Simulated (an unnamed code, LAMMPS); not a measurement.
## Gaps and forces of glassy 63ZnO-37GeO2 (mol %) (102 atoms) up the ladder of functionals

Aim: see how levels and forces of glassy 63ZnO-37GeO2 (mol %) (102 atoms) change from semilocal to hybrid functionals, and at what cost.

Main program and level: unnamed code; Kohn-Sham DFT, PBE, PAW (set soft_2), plane waves.

### 1. Set-up

The cell holds 102 atoms: 27 Zn, 16 Ge and 59 O. Its edges and angles: a = 11.178 Å, b = 11.178 Å, c = 11.178 Å, α = 90.0°, β = 90.0°, γ = 90.0°. 102 atoms (27 Zn, 16 Ge, 59 O) placed at random at 4.43 g/cm³, melted at 4000 K for 10 ps at fixed volume with the Morse and Coulomb pair potential with partial charges (Pedone, Malavasi, Menziani, Cormack and Segre, J. Phys. Chem. B 110, 11780 (2006)). Quenched from 4000 K to 300 K at 50 K/ps and fixed volume, held 10 ps at zero pressure, then minimised at fixed cell.

Before any run, some limits are plain. The quench rate of 50 K/ps is orders of magnitude faster than experiment, which tends to freeze in extra defects. The starting topology of bonds comes from the classical model, and needn't be the one that DFT or experiment would give. The Brillouin zone is sampled at Γ only, in a cell whose shortest periodic width is 11 Å.

### 2. The classical run that made the cell

A classical potential supplies the starting structure, since it reaches far longer times than DFT.

This step: classical MD, Morse and Coulomb pair potential with partial charges (Pedone, Malavasi, Menziani, Cormack and Segre, J. Phys. Chem. B 110, 11780 (2006)) (LAMMPS 22 Jul 2025 - Update 4).

in.lmp

```
# melt-quench of Zn27Ge16O59
units metal
atom_style charge
boundary p p p
region box block 0 11.3240 0 11.3240 0 11.3240
create_box 3 box
mass 1 65.3800   # Zn
mass 2 72.6300   # Ge
mass 3 15.9990   # O
create_atoms 1 random 27 440723 NULL overlap 1.5 maxtry 2000
create_atoms 2 random 16 440730 NULL overlap 1.5 maxtry 2000
create_atoms 3 random 59 440737 NULL overlap 1.5 maxtry 2000
pair_style hybrid/overlay pedone 5.5 coul/long 8.0
pair_coeff * * coul/long
pair_coeff 1 3 pedone 0.001221 3.150679 2.851850 1   # Zn-O
pair_coeff 2 3 pedone 0.158118 2.294230 2.261313 5   # Ge-O
pair_coeff 3 3 pedone 0.042395 1.379316 3.618701 22   # O-O
set type 1 charge 1.2
set type 2 charge 2.4
set type 3 charge -1.2
kspace_style pppm 1.0e-4
neigh_modify delay 0 every 1 check yes
thermo_style custom step time temp pe press density
thermo_modify norm yes
timestep 0.002
thermo 100
min_style cg
minimize 1e-4 1e-4 200 2000
reset_timestep 0
velocity all create 4000 440724 mom yes dist gaussian
fix lim all nve/limit 0.05
fix lan all langevin 4000 4000 0.2 440725 zero yes
thermo 500
run 1000 post no
# [... 10 lines left out ...]
thermo 1666
fix md all npt temp 300 300 0.2 iso 0 0 2
run 5000 post no
unfix md
thermo 100
min_style cg
minimize 0 1e-3 2000 20000
write_dump all custom glass.dump id type xs ys zs modify sort id
```

Command:

```sh
> lmp -in in.lmp -log none -nocite
```

Numbers of over 12 decimals in the logs are rounded to 6 here.

The log of the run:

```text
LAMMPS (22 Jul 2025 - Update 4)
Created orthogonal box = (0 0 0) to (11.324 11.324 11.324)
Created 27 atoms
Created 16 atoms
Created 59 atoms
PPPM initialization ...
  G vector (1/distance) = 0.37891611
  grid = 12 12 12
  estimated relative force accuracy = 5.7334242e-05
   Step          Time           Temp          PotEng         Press         Density
         0   0              0             -2.7314883      589248.13      4.4269455
        69   0.138          0             -11.849523     -7412.4965      4.4269455
Minimization stats:
  Stopping criterion = energy tolerance
  Energy initial, next-to-last, final =
     -2.73148833842414  -11.8483727172323  -11.8495225573182
  Force two-norm initial, final = 274.87658 2.4236283
  Iterations, force evaluations = 69 89
   Step          Time           Temp          PotEng         Press         Density
         0   0              4000          -11.849523      30999.38       4.4269455
       500   1              2385.0393     -11.638904     -8678.8582      4.4269455
      1000   2              1993.0478     -11.559228      10388.101      4.4269455
   Step          Time           Temp          PotEng         Press         Density
[... 2 lines left out ...]
      2499   4.998          3753.6096     -11.398829     -7439.9562      4.4269455
      3332   6.664          3989.9747     -11.402062      36346.667      4.4269455
      4165   8.33           3970.6659     -11.339216      15170.944      4.4269455
      4998   9.996          4255.3053     -11.307853      77952.157      4.4269455
      5831   11.662         4054.0318     -11.312852      14482.947      4.4269455
[... 1 line left out ...]
   Step          Time           Temp          PotEng         Press         Density
[... 12 lines left out ...]
   Step          Time           Temp          PotEng         Press         Density
[... 3 lines left out ...]
     46648   93.296         281.42225     -12.000562      4047.3719      4.659575
     48000   96             283.4316      -11.994732     -9521.1532      4.6028485
   Step          Time           Temp          PotEng         Press         Density
     48000   96             283.4316      -11.994728     -9518.2983      4.6028485
     48017   96.034         283.4316      -12.034151     -8481.7348      4.6028485
Minimization stats:
  Stopping criterion = linesearch alpha is zero
  Energy initial, next-to-last, final =
     -11.9947279301045  -12.0341506726825  -12.0341506726825
  Force two-norm initial, final = 12.71716 0.6757969
  Iterations, force evaluations = 17 67
```

### 3. Plane-wave single point

This run is the reference for what follows, at a cutoff of 420 eV.

input.yaml

```yaml
crystal:
  lattice:
    - [11.17787, 0.0, 0.0]
    - [0.0, 11.17787, 0.0]
    - [0.0, 0.0, 11.17787]
  atoms:
    - { symbol: Zn, position: [0.41333, 0.29616, 0.2425] }
    - { symbol: Zn, position: [0.5357, 0.80023, 0.32437] }
    - { symbol: Zn, position: [0.77553, 0.52104, 0.07204] }
    - { symbol: Zn, position: [0.75978, 0.06455, 0.47162] }
    - { symbol: Zn, position: [0.39697, 0.1847, 0.50067] }
    - { symbol: Zn, position: [0.48569, 0.31203, 0.97836] }
    - { symbol: Zn, position: [0.79711, 0.82037, 0.63665] }
    - { symbol: Zn, position: [0.25826, 0.4936, 0.24371] }
    - { symbol: Zn, position: [0.23009, 0.87837, 0.23639] }
    - { symbol: Zn, position: [0.98238, 0.44276, 0.36348] }
    - { symbol: Zn, position: [0.06592, 0.03013, 0.09418] }
    - { symbol: Zn, position: [0.27, 0.37587, 0.45242] }
    - { symbol: Zn, position: [0.90288, 0.59671, 0.57261] }
    - { symbol: Zn, position: [0.65432, 0.29807, 0.39832] }
    - { symbol: Zn, position: [0.81511, 0.65103, 0.80313] }
    - { symbol: Zn, position: [0.01229, 0.23148, 0.95796] }
    - { symbol: Zn, position: [0.30621, 0.3277, 0.72845] }
    - { symbol: Zn, position: [0.57254, 0.71088, 0.56353] }
    - { symbol: Zn, position: [0.08914, 0.83669, 0.6255] }
    - { symbol: Zn, position: [0.58127, 0.12711, 0.22612] }
    - { symbol: Zn, position: [0.04195, 0.66616, 0.32333] }
    - { symbol: Zn, position: [0.71217, 0.57422, 0.3726] }
    - { symbol: Zn, position: [0.00866, 0.49122, 0.08182] }
    - { symbol: Zn, position: [0.13783, 0.19054, 0.32033] }
    - { symbol: Zn, position: [0.31568, 0.62416, 0.72612] }
    - { symbol: Zn, position: [0.0388, 0.93488, 0.37584] }
    - { symbol: Zn, position: [0.8417, 0.79936, 0.39392] }
    - { symbol: Ge, position: [0.71441, 0.38792, 0.82668] }
    - { symbol: Ge, position: [0.62056, 0.89814, 0.09727] }
    - { symbol: Ge, position: [0.08055, 0.51471, 0.82482] }
    - { symbol: Ge, position: [0.27195, 0.11713, 0.8692] }
    - { symbol: Ge, position: [0.71587, 0.11483, 0.91529] }
    - { symbol: Ge, position: [0.51667, 0.55429, 0.15626] }
    - { symbol: Ge, position: [0.52576, 0.44902, 0.60101] }
    - { symbol: Ge, position: [0.93692, 0.93423, 0.86349] }
    - { symbol: Ge, position: [0.88572, 0.29096, 0.59969] }
    - { symbol: Ge, position: [0.43125, 0.85347, 0.86423] }
    - { symbol: Ge, position: [0.90007, 0.78523, 0.10788] }
    - { symbol: Ge, position: [0.87318, 0.24859, 0.20435] }
    - { symbol: Ge, position: [0.57059, 0.99384, 0.67662] }
    - { symbol: Ge, position: [0.13323, 0.11683, 0.59747] }
    - { symbol: Ge, position: [0.28101, 0.69753, 0.4689] }
    - { symbol: Ge, position: [0.25168, 0.68543, 0.00163] }
    - { symbol: O, position: [0.24718, 0.31993, 0.28489] }
    - { symbol: O, position: [0.13658, 0.02472, 0.25484] }
    - { symbol: O, position: [0.96436, 0.89285, 0.01226] }
    - { symbol: O, position: [0.25638, 0.54892, 0.435] }
    - { symbol: O, position: [0.91212, 0.64048, 0.06339] }
    - { symbol: O, position: [0.5312, 0.86027, 0.97838] }
    - { symbol: O, position: [0.3477, 0.98375, 0.86795] }
    - { symbol: O, position: [0.15037, 0.12033, 0.96276] }
    - { symbol: O, position: [0.13481, 0.62327, 0.92247] }
    - { symbol: O, position: [0.56506, 0.94829, 0.23146] }
    - { symbol: O, position: [0.96194, 0.79918, 0.24686] }
    - { symbol: O, position: [0.34542, 0.72544, 0.87852] }
    - { symbol: O, position: [0.97054, 0.57995, 0.74309] }
    - { symbol: O, position: [0.68068, 0.03415, 0.0391] }
    - { symbol: O, position: [0.75029, 0.8167, 0.11099] }
    - { symbol: O, position: [0.22371, 0.81168, 0.0798] }
    - { symbol: O, position: [0.12185, 0.98251, 0.52851] }
    - { symbol: O, position: [0.59568, 0.39989, 0.72932] }
    - { symbol: O, position: [0.21283, 0.151, 0.72628] }
    - { symbol: O, position: [0.18636, 0.76756, 0.36591] }
    - { symbol: O, position: [0.4209, 0.75494, 0.44865] }
    - { symbol: O, position: [0.76761, 0.23044, 0.52093] }
    - { symbol: O, position: [0.9759, 0.26935, 0.31821] }
    - { symbol: O, position: [0.99609, 0.18474, 0.61482] }
    - { symbol: O, position: [0.87174, 0.97508, 0.38742] }
    - { symbol: O, position: [0.69363, 0.9575, 0.59396] }
    - { symbol: O, position: [0.04113, 0.39997, 0.92124] }
    - { symbol: O, position: [0.69154, 0.26692, 0.92197] }
    - { symbol: O, position: [0.82812, 0.33234, 0.73641] }
    - { symbol: O, position: [0.94126, 0.1573, 0.10242] }
    - { symbol: O, position: [0.75694, 0.5147, 0.89581] }
    - { symbol: O, position: [0.50434, 0.21256, 0.36865] }
    - { symbol: O, position: [0.67441, 0.74238, 0.41414] }
    - { symbol: O, position: [0.36075, 0.24497, 0.8733] }
    - { symbol: O, position: [0.9479, 0.41506, 0.53647] }
    [... 18 atom lines left out ...]
    - { symbol: O, position: [0.86028, 0.07028, 0.87254] }
    - { symbol: O, position: [0.44164, 0.46784, 0.25922] }
    - { symbol: O, position: [0.46574, 0.07246, 0.60572] }
    - { symbol: O, position: [0.94172, 0.77651, 0.5475] }
    - { symbol: O, position: [0.22667, 0.72419, 0.6111] }
    - { symbol: O, position: [0.73093, 0.65728, 0.64716] }
kpoints:
  mp_grid: { grid: [1, 1, 1] }
hamiltonian:
  xc: pbe
scf:
  occupations: { method: gaussian, width: 0.05 }
output:
  forces: true
  stress: true
  populations: true
  dos:
    method: { smearing: { sigma: 0.08 } }
    de: 0.1
    projected: { site_lists: { Ge: [Ge], O: [O], Zn: [Zn] } }
  eigenvalues: true
  write_density: true
  write_potential: true
  volumetric_format: npy
```

Command:

```sh
> dft run input.yaml --threads 4 --pin off --max-ram 8192MiB --backend cpu --events-out ev --progress --plain --runs-dir out
```

The log of the run:

```text
Engine: dft, x86_64-unknown-linux-gnu
Pseudopotentials: kind: paw
Pseudopotential: Zn, paw, valence charge 12, recommended cutoff 420 eV (normal), Zn.paw
Pseudopotential: Ge, paw, valence charge 14, recommended cutoff 420 eV (normal), Ge.paw
Pseudopotential: O, paw, valence charge 6, recommended cutoff 420 eV (normal), O.paw
[... 5 lines on functional and potentials left out ...]
Crystal: 102 atoms, lattice volume = 1396.616 Å³
Basis set: ecut = 420 eV, 27201 PW (Γ), exchange–correlation on 150×150×150 points (8 copies of the dense FFT grid, shifted against one another)
Bands: 553, of which v1, the nominal top of the filled ones, is band 451 counted from 1 (450 counted from 0)
Symmetry: 1 space group operations
Space group: P1 (ITA 1), of the structure as read, at distance tolerance 1.1e-4 Å
k-points: 1
[... 7 lines on functional and potentials left out ...]
Initial density: superposition of atomic densities (neutral atoms: chi_scale 0, normalization atom), corrected by the library's trained network
Initial wavefunctions: pseudopotential atomic-orbital guess
Functional: x = pbe(κ = 0.804, μ = 0.219515), c = pbe(β = 0.066725)
SCF iter   1: F=—  HF=-191802.614897 eV  |F-HF|=—  |Δ(HF+E_count)|=         —  Δρ=2.77e-3  dr2=1.65e-1  ethr=1.77e-3  ⟨swp⟩=6.0  Hψ=2081  notcnv=0  defer=57
preconditioner: auto → Resta (q_TF=auto, 2.537 Å⁻¹)  ε∞=4.3  [insulator: Δε(μ)=0.857 eV  Ē_g=16.421 eV  σ=0.050 eV  W_gap=1.00  n_scr=388 (ndim 8)  ℏωp=29.8 eV  f_vac=0.171  D(μ)=0.00/eV (n_scr^D=0)  ε∞_Penn≈4.3]
SCF iter   2: F=—  HF=-191802.603222 eV  |F-HF|=—  |Δ(HF+E_count)|=   1.17e-2  Δρ=1.41e-3  dr2=3.97e-2  ethr=1.83e-5  ⟨swp⟩=2.0  Hψ=1008  notcnv=0  defer=94
SCF iter   3: F=—  HF=-191802.600006 eV  |F-HF|=—  |Δ(HF+E_count)|=   3.22e-3  Δρ=6.67e-4  dr2=1.30e-2  ethr=4.40e-6  ⟨swp⟩=2.0  Hψ=775  notcnv=0  defer=94
SCF iter   4: F=—  HF=-191802.597994 eV  |F-HF|=—  |Δ(HF+E_count)|=   2.01e-3  Δρ=2.69e-4  dr2=1.05e-3  ethr=1.45e-6  ⟨swp⟩=2.0  Hψ=793  notcnv=0  defer=94
SCF iter   5: F=—  HF=-191802.598079 eV  |F-HF|=—  |Δ(HF+E_count)|=   8.48e-5  Δρ=1.59e-4  dr2=3.35e-4  ethr=1.17e-7  ⟨swp⟩=2.0  Hψ=833  notcnv=0  defer=94
SCF iter   6: F=—  HF=-191802.598111 eV  |F-HF|=—  |Δ(HF+E_count)|=   3.23e-5  Δρ=4.29e-5  dr2=2.82e-5  ethr=3.71e-8  ⟨swp⟩=2.0  Hψ=798  notcnv=0  defer=94
SCF iter   7: F=—  HF=-191802.595868 eV  |F-HF|=—  |Δ(HF+E_count)|=   2.24e-3  Δρ=2.71e-5  dr2=8.86e-6  ethr=3.12e-9  ⟨swp⟩=2.0  Hψ=962  notcnv=0  defer=96
SCF iter   8: F=—  HF=-191802.595873 eV  |F-HF|=—  |Δ(HF+E_count)|=   4.65e-6  Δρ=9.93e-6  dr2=1.53e-6  ethr=9.82e-10  ⟨swp⟩=2.0  Hψ=833  notcnv=0  defer=96
SCF iter   9: F=—  HF=-191802.595874 eV  |F-HF|=—  |Δ(HF+E_count)|=   1.42e-6  Δρ=5.64e-6  dr2=4.17e-7  ethr=1.70e-10  ⟨swp⟩=2.0  Hψ=904  notcnv=0  defer=96
SCF iter  10: F=-191802.595874 eV  HF=-191802.595874 eV  |F-HF|=2.67e-8  |Δ(HF+E_count)|=   9.27e-8  Δρ=2.34e-6  dr2=7.50e-8  ethr=1.11e-11  ⟨swp⟩=13.0  Hψ=4350  notcnv=0
SCF 1 converged in 10 iterations: F = -191802.595874 eV  dr2 = 7.50e-8
  greatest PAW one-centre occupation: 0.999 electrons in one spin orbital (limit 2), on the Ge atom at site 34 (counted from 0), in its partial waves of l = 2
SCF converged after 10 iterations
Free energy (F): -191802.595874 eV
Harris-Foulkes:  -191802.595874 eV  (|F-HF|=2.67e-8)
Internal energy: -191802.595874 eV  (E = F + TS)
E sigma→0 (E₀):  -191802.595874 eV
Fermi energy:    6.174744 eV
--- Per-component energies (eV) ---
  E_band       = -3665.155065
  E_kinetic    = 15681.735718
  E_local      = -124317.656381  (includes V_loc(G=0)·N_el)
  E_nonlocal   = 26411.248854
  E_hartree    = 52360.360037
  E_xc         = -9205.481540
  E_vxc        = -7918.966479  (∫ρ·V_xc dr)
  E_paw        = -91254.281448  (= ΣΔE_a)
  E_vpaw       = -18242.357825  (= ΣTr[D̂ρ^β])
  E_aug_tail   = 0.141913  (compensation charges beyond the density's cutoff)
  E_ewald      = -61478.663029
  E_smearing   = -0.000000  (= −TS)
  E_closure    = -0.000000  (closes the sum)
  Σ components = -191802.595874   (vs F -191802.595874, Δ=0.00e0)
--- Forces (eV/Å), atoms counted from 1 ---
  atom   1  Zn     0.29579814     0.34126472    -0.94380713
  atom   2  Zn    -0.28381676    -0.68012528    -0.62364384
  atom   3  Zn    -1.34728018    -0.04772906     0.56270823
  atom   4  Zn     1.01193865     0.06876800     0.25016041
  atom   5  Zn     0.97642254    -1.07266565     0.14389373
  atom   6  Zn     0.00863542     0.56411605     1.16247006
  atom   7  Zn    -0.02667671     0.76078375     0.13908111
  atom   8  Zn     0.30111788     1.07799185    -0.67611324
  atom   9  Zn     0.25266873    -1.00023530    -0.88655840
  atom  10  Zn    -0.17605213    -0.78227912     0.00604828
  atom  11  Zn     0.01560524    -0.41643924     0.07670880
  atom  12  Zn    -0.08282416     1.09704743     0.09968051
  atom  13  Zn    -0.05698621    -0.40079623    -0.01163714
  atom  14  Zn     0.06815417     0.48825065     0.38214091
[...]
atom 101  O     -0.58114016     0.49169196     1.65278928
  atom 102  O     -0.00311589    -0.10560517    -0.13151615
  max |Σ_I F_I| component: 8.73e-5 eV/Å
--- Stress (GPa, compression-positive) ---
        5.764605      -0.302347      -0.043618
       -0.302347       6.208891      -0.654114
       -0.043618      -0.654114       7.216871
  P = ⅓ Tr σ = 6.3968 GPa (63.968 kbar)
--- Band table (eV) ---
  k-point 0: bands = ["-19.7012", "-19.6957", "-19.6694", "-19.5913", [... 537 levels ...], "14.5957", "14.6595", "14.6961", "14.7482", "14.8110", "14.8389", "14.8704", "14.9292", "14.9482", "15.0061", "15.0365", "15.0927"]
--- Löwdin populations: 102 sites ---
  site symbol       q [e]
     0     Zn     10.5635
     1     Zn     10.5151
     2     Zn     10.5182
[...]
101      O      7.2173
  spilling = 0.007159 (of n_electrons = 902.000000)
```

Wall time 25 s (4 threads of Intel Xeon Platinum 8559C (Emerald Rapids), shared host); peak memory 2.3 GiB; 88 s of CPU time.

Read from the output:

```
free energy                                      : -191802.5959 eV
free energy per atom                             : -1880.4176 eV/atom
SCF cycles                                       : 10
pressure                                         : 6.397 GPa
r.m.s. force component                           : 0.8335 eV/Å
longest force                                    : 2.774 eV/Å
Fermi energy                                     : 6.175 eV
gap (highest filled to lowest empty level) : 0.6579 eV
spilling of the projection                       : 0.007159
```

The r.m.s. force component of 0.83 eV/Å and the pressure of 6.4 GPa set the scale for the differences below.

[end of part 1 of 3]

[Logs are printed without paths, hosts, clocks, repeated set-up lines and the standing remarks that a program may print on its own settings, such as how far it seeks lower states.]

[Hosts, paths, dates, database ids (printed as entryN), source tags and the programs' standing remarks are cut or masked in the printed files.]
